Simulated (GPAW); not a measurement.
Planning a run of GPAW 26.7.0 on NbInO4 (P2/c). The input:

```python
import json
import numpy as np
from gpaw.mpi import world
from gpaw.response.g0w0 import G0W0

gw = G0W0('full.gpw',
    filename='gw',
    kpts=[0, 3, 6, 9],
    bands=(48, 52),
    ecut=30,
    nbands=58,
    integrate_gamma='WS',
    ppa=True,
    xc='rALDA',
    fxc_mode='GWG')
gw.calculate()
res = {mode: {k: v for k, v in r.items() if k != 'sigma_eskwn'}
       for mode, r in gw.all_results.items()}

if world.rank == 0:
    with open('result.json', 'w') as f:
        json.dump(res, f, default=lambda x: x.tolist())
```

```sh
mpirun -n 4 gpaw python run.py
```

The stored states that it reads are on a 4×2×4 mesh. Symmetry: P2/c, No. 13, monoclinic system. The conventional cell has a = 4.835 Å, b = 5.771 Å, c = 5.144 Å, α = 90.00°, β = 91.13°, γ = 90.00°. Nb has 6 O at 1.88 to 2.15 Å nearest. Nearest to In lie 6 O at 2.10 to 2.23 Å. Nearest to O lie 1 Nb at 1.88 Å and 2 In at 2.15 to 2.23 Å. Nearest to O lie 2 Nb at 1.98 to 2.15 Å and 1 In at 2.10 Å. Farther neighbours and most contacts between anions are not listed.

**Question.** How long will it take on 4 MPI ranks of Intel Xeon Platinum 8488C (Sapphire Rapids), shared host, and how much memory?

It took 3.1 min; on shared hardware allow 94 s to 6.3 min. Peak host memory was 3.5 GiB.

The screening grows as filled bands × empty bands × pairs of k points, times the square of the screening basis for the matrix.

[Paths, hosts, dates, memory and timing lines, banners, echoed tables and standing remarks are left out of the program output.]

[Logs are printed without paths, hosts, clocks, repeated set-up lines and the standing remarks that a program may print on its own settings, such as how far it seeks lower states.]

[Runs of the session that timed out or met a known fault of the program may be left out.]

[Hosts, paths, dates, database ids (printed as entryN), source tags and the programs' standing remarks are cut or masked in the printed files.]
